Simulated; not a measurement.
# Bands by layer and vacuum level of monolayer GeS

Wanted: the bands by layer, the work function or ionisation potential, and valence spectra of monolayer GeS.

Program: an electronic-structure code. Level of theory: DFT, PBEsol, plane-wave PAW, default files, scalar-relativistic, in the first sound run; inputs show where later runs differ. Results are calculated unless marked as measured.

Report form: the programs' logs are mostly left out.

## 1. The starting structure

Symmetry: Pnma, No. 62, orthorhombic system. The conventional cell has a = 10.481 Å, b = 3.646 Å, c = 4.299 Å, α = 90.00°, β = 90.00°, γ = 90.00°. Nearest to Ge lie 3 S at 2.44 to 2.45 Å. S has 3 Ge at 2.44 to 2.45 Å nearest. Farther neighbours and most contacts between anions are not listed.

## 2. The crystal that the slab is cut from

The crystal itself, as given and without relaxation, is the reference for what the surface changes.

File input.yaml:

```yaml
crystal:
  lattice:
    - [10.481, 0.0, 0.0]
    - [0.0, 3.646, 0.0]
    - [0.0, 0.0, 4.299]
  atoms:
    - { symbol: Ge, position: [0.8779, 0.75, 0.8723] }
    - { symbol: Ge, position: [0.6221, 0.25, 0.3723] }
    - { symbol: Ge, position: [0.3779, 0.75, 0.6277] }
    - { symbol: Ge, position: [0.1221, 0.25, 0.1277] }
    - { symbol: S, position: [0.1505, 0.75, 0.4977] }
    - { symbol: S, position: [0.3495, 0.25, 0.9977] }
    - { symbol: S, position: [0.6505, 0.75, 0.0023] }
    - { symbol: S, position: [0.8495, 0.25, 0.5023] }
kpoints:
  mp_grid: { grid: [4, 8, 6] }
scf:
  occupations: { method: fermi_dirac, width: 0.02 }
  n_extra_bands: 12
hamiltonian:
  xc: pbesol
  pseudopotentials: { kind: paw }
output:
  forces: true
  stress: true
  efg: { contact_densities: true }
  dos:
    projected: true
    de: 0.05
    e_range: [-30, 12]
    nscf_kmesh: { grid: [4, 12, 10] }
```

Command:

```sh
$ dft run input.yaml --threads 4 --pin off --max-ram 10240MiB --backend cpu --events-out ev --progress --plain --runs-dir out
```

It took 21 s on 4 threads of Arm Neoverse V1, shared host; peak memory 0.82 GiB; 79 s of CPU time.

This step gave:

* free energy: -20555.9819 eV
* Fermi energy: 7.995 eV
* symmetry operations: 8
* pressure: -0.9813 GPa
* gap on the k-mesh: 1.054 eV
* zero of energy: valence-band maximum
* share of occupied states in no projected shell: 0.0036 of the occupied states in the window

Simulated valence spectra by photon energy, shown to 13 eV, since a deeper line would dwarf them at some energies; the 100 % can be that line's tail at the edge; this run's widths, added to any smearing of the DOS itself: Gaussian 0.1 eV, Lorentzian 0.2 eV plus 0.03 an eV of depth. Table of intensity by binding energy, zero at the valence-band maximum; values in % of the maximum within 13 eV:

```
binding energy (eV)  21.2 eV  60 eV  900 eV  1486.7 eV  5950 eV
               -1.0     1.94   2.00    2.00       1.53     1.15
               -0.5     3.40   3.36    3.05       2.43     2.03
                0.0     13.9   13.7    10.7       9.23     9.17
                0.5     51.1   48.7    38.3       33.8     34.9
                1.0     70.3   61.8    48.6       42.1     39.3
                1.5     61.4   51.6    40.2       34.1     29.5
                2.0     83.7   68.6    45.3       35.1     22.9
                2.5     92.2   75.1    47.6       35.7     19.9
                3.0     87.7   69.3    46.2       35.2     20.0
                3.5     82.5   64.1    44.4       34.3     20.0
                4.0     79.2   60.3    43.2       33.7     19.7
                4.5     66.4   50.2    37.9       30.2     18.9
                5.0     47.7   37.6    30.2       24.9     17.7
                5.5     17.2   17.5    16.0       14.2     13.5
                6.0     10.4   16.8    16.9       16.3     19.1
                6.5     10.3   19.9    20.2       20.0     24.8
                7.0     13.4   26.9    27.3       27.5     35.5
                7.5     20.1   40.1    41.2       42.1     56.8
                8.0     25.4   51.2    54.0       56.2     78.7
                8.5     23.2   46.4    49.4       51.4     72.5
                9.0     7.51   15.6    17.2       17.2     22.9
                9.5     2.53   6.37    7.71       7.06     8.12
               10.0     1.42   4.83    6.19       5.37     5.40
               10.5    0.961   4.96    6.38       5.47     5.08
               11.0    0.717   6.40    7.89       6.91     6.29
               11.5        -   10.7    12.2       11.2     10.4
               12.0        -   27.7    28.9       28.0     27.2
               12.5        -   90.4    90.3       90.1     89.7
```

Recipe: projected DOS times atomic cross section and asymmetry factor (linear light, 0° from the polarisation), occupied states only, Fermi edge at 300 K, a Lorentzian width of 0.2 eV growing by 0.03 eV per eV of binding energy, and a resolution of 0.1 eV. Curves are cut 10 eV under the photon energy, above any shell that the free atom's threshold puts out of reach, or at the lower edge of the window: 11.2 eV at 21.2 eV, 25.9 eV at 60 eV, 25.9 eV at 900 eV, 25.9 eV at 1486.7 eV and 25.9 eV at 5950 eV. Matrix elements of the solid and inelastic losses aren't modelled, nor non-dipole terms, which matter above 3 keV.

How the area divides among the shells (%):

```
shell  21.2 eV  60 eV  900 eV  1486.7 eV  5950 eV
Ge 4s      0.0    5.8     3.9        7.7     37.6
Ge 4p     20.8    0.6     2.2        3.6      6.0
Ge 3d      0.0   55.4    83.7       74.3     25.5
 S 3s      0.0   14.6     5.7        9.8     28.2
 S 3p     79.2   23.5     4.5        4.6      2.7
```

## 3. Relaxation

System of this step: GeS. The cell holds 4 atoms: 2 Ge and 2 S. Its edges and angles: a = 3.646 Å, b = 4.299 Å, c = 17.681 Å, α = 90.0°, β = 90.0°, γ = 90.0°. It derives from GeS. How the cell was made: sheets cut from a layered crystal; 1 sheet. Regions: L1, 2 atoms (1 S and 1 Ge); L2, 2 atoms (1 Ge and 1 S). Vacuum lies along c.

The cut or typed positions aren't at rest, and spectra shift with geometry, so the relaxation comes first. A dispersion term is on.

File input.yaml:

```yaml
crystal:
  lattice:
    - [3.646, 0.0, 0.0]
    - [0.0, 4.299, 0.0]
    - [0.0, 0.0, 17.6810398]
  atoms:
    - { symbol: Ge, position: [0.75, 0.6277, 0.575816802] }
    - { symbol: S, position: [0.25, 0.9977, 0.558981797] }
    - { symbol: S, position: [0.75, 0.4977, 0.441018203] }
    - { symbol: Ge, position: [0.25, 0.1277, 0.424183198] }
kpoints:
  mp_grid: { grid: [6, 6, 1] }
scf:
  occupations: { method: fermi_dirac, width: 0.02 }
  n_extra_bands: 8
hamiltonian:
  xc: pbesol
  pseudopotentials: { kind: paw }
  dispersion: d3bj
output:
  forces: true
  write_potential: true
  volumetric_format: []
relax:
  f_tol: 0.03
  max_steps: 45
```

Run time: 7.5 s. Hardware: 4 threads; peak memory 0.55 GiB; 29 s of CPU time.

The steps of the relaxation:

```
step  energy less that of the first step (eV)  largest force component (eV/Å)
   1                                   0.0000                          0.3547
   2                                  -0.0226                          0.1245
   3                                  -0.0311                          0.0289
   4                                  -0.0311                          0.0290
```

The run keeps the 4 symmetry operations that it works with, so distortions that break them were not tested.

The atoms that moved most (Å):

```
atom     dx      dy      dz  length
 Ge1  0.000  -0.026  -0.084   0.088
 Ge4  0.000  -0.026   0.084   0.088
  S2  0.000   0.026   0.029   0.039
  S3  0.000   0.026  -0.029   0.039
```

Final coordinates:

```xyz
4
Lattice="3.6460 0.0000 0.0000 0.0000 4.2990 0.0000 0.0000 0.0000 17.6810" Properties=species:S:1:pos:R:3
Ge    2.7345    2.6724   10.0967
S     0.9115    4.3152    9.9127
S     2.7345    2.1657    7.7683
Ge    0.9115    0.5229    7.5843
```

A gap read on the k-mesh alone can miss the band edges.

Numbers from this step:

* free energy: -10278.3208 eV
* Fermi energy: -0.5394 eV
* symmetry operations: 4
* gap on the k-mesh: 1.626 eV
* ionisation potential, upper face: 4.998 eV
* upper vacuum level less the lowest empty level (Kohn–Sham affinity): 3.373 eV
* ionisation potential, lower face: 4.998 eV

The relaxation ends 7.8 meV an atom lower, with a largest force component of 0.029 eV/Å.

## 4. Bands by layer

The main run: bands along the zone's path, the projected DOS and the planar potential.

File input.yaml:

```yaml
crystal:
  lattice:
    - [3.646, 0.0, 0.0]
    - [0.0, 4.299, 0.0]
    - [0.0, 0.0, 17.6810398]
  atoms:
    - { symbol: Ge, position: [0.75, 0.6216354014, 0.5710477934] }
    - { symbol: S, position: [0.25, 1.0037645986, 0.5606414983] }
    - { symbol: S, position: [0.75, 0.5037645986, 0.4393585017] }
    - { symbol: Ge, position: [0.25, 0.1216354014, 0.4289522066] }
kpoints:
  mp_grid: { grid: [8, 6, 1] }
scf:
  occupations: { method: fermi_dirac, width: 0.02 }
  n_extra_bands: 8
hamiltonian:
  xc: pbesol
  pseudopotentials: { kind: paw }
output:
  forces: true
  write_potential: true
  volumetric_format: []
  efg: { contact_densities: true }
  dos:
    projected: true
    de: 0.05
    e_range: [-30, 12]
    method: { smearing: { sigma: 0.12, scheme: gaussian } }
  eigenstates:
    kpoints:
      - [0.5, 0.0, 0.0]
      - [0.45833333, 0.0, 0.0]
      - [0.41666667, 0.0, 0.0]
      - [0.375, 0.0, 0.0]
      - [0.33333333, 0.0, 0.0]
      - [0.29166667, 0.0, 0.0]
      # [... 40 more points ...]
      - [0.5, 0.08333333, 0.0]
      - [0.5, 0.04166667, 0.0]
    e_range: [-8.0, 6.0]
    unfold:
      supercell_matrix: [[1, 0, 0], [0, 1, 0], [0, 0, 1]]
      layers:
        axis: 3
        edges: [0.202721, 0.431554, 0.466065, 0.533935, 0.568446, 0.797279]
```

Elapsed: 12 s, on 4 threads; peak memory 0.67 GiB; 47 s of CPU time.

Numbers from this step:

| Property | Result |
| --- | --- |
| free energy | -10277.6562 eV |
| Fermi energy | -0.5926 eV |
| gap on the k-mesh | 1.520 eV |
| share of occupied states in no projected shell | 0.0041 of the occupied states in the window |
| ionisation potential, upper face | 4.917 eV |
| upper vacuum level less the lowest empty level (Kohn–Sham affinity) | 3.479 eV |
| ionisation potential, lower face | 4.917 eV |
| gap on the path | 1.438 eV |

A(k,E), total over k along the path and E. Zero: valence-band maximum.

Ten even steps from '0' (0.02 eV⁻¹) to '9' (3.71 eV⁻¹), each cell a mean:
```
523255333233248976445554446976
254524423434676643653334541352
557322233453443245200000143146
553441111235435651000000014324
632323333321232110000000001566
122000011000000000000000000111
000000000000000000000000000000
000000111000121110000000000000
001133333323224563000000000000
345421101254233224410000111343
432233222432221001365555566544
111223465433443210112222211111
654332111112467743210000001256
334211111246446785552000125643
653344434542331143125212453356
125654444333100004202566424531
000133443210000001521243464100
000001232000000000156665420000
000012212200000000001110000000
000021000120000000000000000000
000210000012000000000000000000
002100000001200000000000000000
```
Columns: k along the path (Å⁻¹) from 0 to 3.18 (not evenly spaced); rows upwards: E (eV) from -6.94 to 4.00.

A(k,E), top over k along the path and E. Zero: valence-band maximum.

Ten even steps from '0' (0.01 eV⁻¹) to '9' (1.04 eV⁻¹), each cell a mean:
```
523243332222248976445555346976
254423322334566543553334531342
557322122343443235200000132135
453441111235425641000000013213
532223333321232100000000001456
121000111000000000000000000011
000000000000000000000000000000
000001111000121010000000000000
001233333323223453000000000000
346521101255322114411111112343
432233212322211001466666676544
111112455322332100123332221111
543222111011355543210000001245
222211111124336775551000025532
443222222332331132124211452244
124443333333100003201455312421
000133444210000000321233343000
000001232000000000034444310000
000002212200000000001100000000
000021000120000000000000000000
000210000012000000000000000000
002100000001200000000000000000
```
Columns: k along the path (Å⁻¹) from 0 to 3.18 (not evenly spaced); rows upwards: E (eV) from -6.94 to 4.00.

A(k,E), middle over k along the path and E. Zero: valence-band maximum.

Ten even steps from '0' (0.00 eV⁻¹) to '9' (0.77 eV⁻¹), each cell a mean:
```
311154322233235644345555444644
132424423434444323543334641231
335322244453321135200000143024
342341111125323341000000015312
322312222211221100000000001554
111000000000000000000000000111
000000000000000000000000000000
000000111000121110000000000000
001123323321225652000000000000
344321000133233213200000011233
432111111212221100244454444334
111111222222333210112222111111
753211100012577754310000001357
445311112257557996762000025654
875455444553442144125211453378
247765555443200004312455325742
001244444310000001521234575100
000001232000000000156666421000
000002212100000000011111000000
000010000110000000000000000000
000100000011000000000000000000
001000000001100000000000000000
```
Columns: k along the path (Å⁻¹) from 0 to 3.18 (not evenly spaced); rows upwards: E (eV) from -6.94 to 4.00.

Peaks of A(k,E) at the labelled points: for each region the eleven nearest the zero at most, each over 6 % of that point's highest, and the highest may be left out; weight and spread sum the levels within three half widths or 0.3 eV, so near peaks share levels. Peaks of the spectral function, the first 40 of 72 rows:

```
point  weight on  E (eV)  A (1/eV)  weight near the peak  rms spread of levels (eV)
    X      total   -3.26     3.352                     2                          0
    X      total    -2.3     3.402                     2                          0
    X      total      -1     3.312                     2                          0
    X      total    1.82     3.425                     2                          0
    X      total    2.62     3.471                     2                          0
    X      total    3.86     3.299                     2                          0
    X        top   -3.26     0.701                 0.416                          0
    X        top    -2.3     0.749                 0.438                          0
    X        top      -1     0.916                 0.557                          0
    X        top    1.82     0.925                 0.542                          0
    X        top    2.62     0.877                 0.501                          0
    X        top    3.86     0.991                 0.604                          0
    X     middle   -3.26      0.95                 0.573                          0
    X     middle    -2.3     0.809                 0.475                          0
    X     middle      -1     0.642                 0.385                          0
    X     middle    1.82     0.453                 0.261                          0
    X     middle    2.62     0.509                 0.295                          0
    X     middle    3.86     0.464                 0.281                          0
    Γ      total   -4.88      1.83                     1                          0
    Γ      total   -4.26     2.015                     2                      0.265
    Γ      total   -3.74     2.021                     2                      0.265
    Γ      total    -3.1     1.877                     1                          0
    Γ      total   -1.66     3.033                     2                      0.059
    Γ      total   -0.08     1.702                     1                          0
    Γ      total    1.76     1.731                     1                          0
    Γ      total     2.8     1.824                     1                          0
    Γ      total    3.62     1.924                     1                          0
    Γ        top   -4.88     0.507                 0.278                          0
    Γ        top   -4.26     0.594                 0.499                      0.255
    Γ        top   -3.74     0.404                 0.499                      0.255
    Γ        top    -3.1     0.337                  0.17                          0
    Γ        top   -1.68     0.747                 0.492                      0.058
    Γ        top   -0.08     0.564                 0.337                          0
    Γ        top    1.76     0.556                 0.329                          0
    Γ        top     2.8     0.364                  0.19                          0
    Γ        top    3.62     0.466                 0.243                          0
    Γ     middle   -4.88     0.372                 0.203                          0
    Γ     middle   -4.26     0.403                  0.45                      0.262
    Γ     middle   -3.74     0.494                  0.45                      0.262
    Γ     middle    -3.1     0.418                 0.226                          0
```

The DOS has structure finer than the step of the table below, so its rows give means over 1 eV, whole bins alone (the curve runs from -26.1 to 5.24 eV). Peaks (eV: height): total -24.2: 77.5; S 3p -3.8: 2.72, -2.6: 3.73, -2.2: 2.53, -0.5: 2.08; Ge 4p 2.8: 2.63, 3.6: 3.07, 4.2: 2.28, 4.8: 2.47; Ge 4s -8.0: 2.60, -7.0: 0.794, -5.8: 0.359, -1.0: 0.821; S 3s -13.7: 1.09, -13.2: 1.35, -12.4: 3.57.

The DOS by E, zero at the valence-band maximum; means over each step; values in states/eV/cell:

```
E (eV)    total     S 3p    Ge 4p    Ge 4s     S 3s    Ge 3d
   -25  0.00408        0        0        0        0  0.00408
   -24     20.0  0.00766  0.00112   8.0e-5  0.00523     20.0
   -23        0        0        0        0        0        0
   -22        0        0        0        0        0        0
   -21        0        0        0        0        0        0
   -20        0        0        0        0        0        0
   -19        0        0        0        0        0        0
   -18        0        0        0        0        0        0
   -17        0        0        0        0        0        0
   -16        0        0        0        0        0        0
   -15  0.00102   1.7e-5   8.8e-5   2.9e-4   6.2e-4        0
   -14    0.854   0.0257    0.131    0.183    0.513   3.2e-4
   -13     1.81   0.0410    0.303    0.180     1.28  0.00258
   -12     1.34   0.0108    0.188   0.0563     1.08  0.00275
   -11        0        0        0        0        0        0
   -10        0        0        0        0        0        0
    -9  0.00643  0.00225   7.6e-5  0.00405   3.2e-5        0
    -8     2.46    0.773   0.0860     1.45    0.141   6.1e-4
    -7    0.913    0.288   0.0367    0.442    0.141   3.7e-4
    -6    0.491    0.150   0.0210    0.212    0.107   1.7e-4
    -5    0.787    0.416    0.233   0.0850   0.0456   3.3e-4
    -4     2.64     1.64    0.793    0.143   0.0392  0.00168
    -3     2.74     1.87    0.703   0.0914   0.0482  0.00174
    -2     2.19     1.68    0.391   0.0692   0.0245  0.00145
    -1     2.75     1.37    0.753    0.552   0.0273   5.6e-4
     0     1.01    0.578    0.214    0.193   0.0127   3.1e-4
     1   0.0365  0.00430   0.0256   3.4e-4  0.00439        0
     2     1.67    0.235     1.15   0.0475    0.144   2.0e-4
     3     3.23    0.615     2.02   0.0913    0.178   4.0e-4
     4     3.36    0.803     2.04   0.0615   0.0853   3.9e-4
```

Simulated valence spectra by photon energy, shown to 13 eV, since a deeper line would dwarf them at some energies; the 100 % can be that line's tail at the edge; this run's widths, added to any smearing of the DOS itself: Gaussian 0.15 eV, Lorentzian 0.1 eV. The intensity by binding energy, zero at the valence-band maximum; values in % of the maximum within 13 eV:

```
binding energy (eV)  21.2 eV  150 eV  1486.7 eV  5414.7 eV  8047.8 eV
                 -1    0.676   0.887      0.432      0.347      0.342
                  0     13.6    15.2       7.85       6.84       6.93
                  1     61.4    63.1       40.2       37.8       38.5
                  2     60.6    63.0       23.0       11.4       9.36
                  3     49.5    47.8       21.0       12.3       10.6
                  4     53.5    51.6       25.8       17.9       16.4
                  5     17.1    18.4       10.9       9.04       8.76
                  6     5.74    12.3       10.8       12.9       13.7
                  7     13.9    28.9       26.2       32.3       34.9
                  8     33.8    66.8       64.4       86.7       95.8
                  9    0.570    1.59       1.12       1.31       1.42
                 10    0.206    1.07      0.605      0.577      0.591
                 11    0.123    1.37      0.883      0.808      0.796
                 12        -    13.6       14.3       14.0       13.6
```

(Part 1 of 3 ends here.)

[Logs are printed without paths, hosts, clocks, repeated set-up lines and the standing remarks that a program may print on its own settings, such as how far it seeks lower states.]

[Hosts, paths, dates, database ids (printed as entryN), source tags and the programs' standing remarks are cut or masked in the printed files.]

[Maps of the electrostatic potential energy from the program leave out the sawtooth potential of an applied field or a dipole correction, so their vacuum need not be flat; work functions include it.]
